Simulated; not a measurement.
Computed results, one entry a study. Some values are withheld and marked by numbers in brackets.

```xyz
8
Lattice="4.000 0.000 0.000 -2.000 3.464 0.000 0.000 0.000 28.798" Properties=species:S:1:pos:R:3 subject="Angle-resolved view of bilayer InSe" method="DFT, PBEsol, plane-wave PAW, default files, scalar-relativistic" program="unnamed code" settings_of_one_run="cutoff 420 eV, 6×6×1 k-mesh, Fermi-Dirac occupations, smearing width 0.02 eV, photon energies (21.2, 100, 1486.7, 2150, 9251.7) eV, gaussian fwhm 0.1 eV, lorentzian fwhm at zero 0.1 eV, lorentzian slope 0.08 eV per eV, sample temperature 300 K, light unpolarised, analyser angle 54.7 deg from the beam (unpolarised) or the polarisation (linear), emission gaussian fwhm 0.5 eV, emission angle 30 deg from the normal, DOS method Gaussian, spectral half width 0.08 eV, supercell matrix ([1, 0, 0], [0, 1, 0], [0, 0, 1]), primitive lattice ([4.0, 0.0, 0.0], [-2.0, 3.464102, 0.0], [0.0, 0.0, 28.797712]) Å, paw, PAW set soft 2" cost="7 runs, 6 min in all on 4 threads of Arm Neoverse V1, shared host (the runs of this entry)" notes="The program’s warnings: xc potential rough in thin density. At 1486.7 eV the valence spectrum has its highest listed peaks within 13 eV at 1.7 eV (Se 4p) and 2.0 eV (Se 4p), and the deeper In 4d line at 14.1 eV is higher still (without the spin–orbit splitting that a measurement shows). Spin–orbit coupling is left out, which matters for the heavy atoms here. The affinity uses the Kohn–Sham gap, which is too small, so the true affinity is lower and the true ionisation potential usually higher." ionisation_potential="[2]" electron_affinity_kohn_sham="[1]"
Se    0.000    0.000   21.049
In    0.000    2.309   19.778
In    0.000    2.309   17.024
Se    0.000    0.000   15.758
Se    0.000    2.309   13.040
In    2.000    1.155   11.775
In    2.000    1.155    9.022
Se    0.000    2.309    7.751
```

**Question.** What are the withheld values?

[1] electron affinity (Kohn–Sham) (InSe): 4.59 eV. The valence top of bilayer InSe lies 5.54 eV below the vacuum and the lowest empty level 4.59 eV.
[2] ionisation potential (InSe): 5.54 eV. The valence top of bilayer InSe lies 5.54 eV below the vacuum and the lowest empty level 4.59 eV.

[Logs are printed without paths, hosts, clocks, repeated set-up lines and the standing remarks that a program may print on its own settings, such as how far it seeks lower states.]

[Hosts, paths, dates, database ids (printed as entryN), source tags and the programs' standing remarks are cut or masked in the printed files.]

[Maps of the electrostatic potential energy from the program leave out the sawtooth potential of an applied field or a dipole correction, so their vacuum need not be flat; work functions include it.]
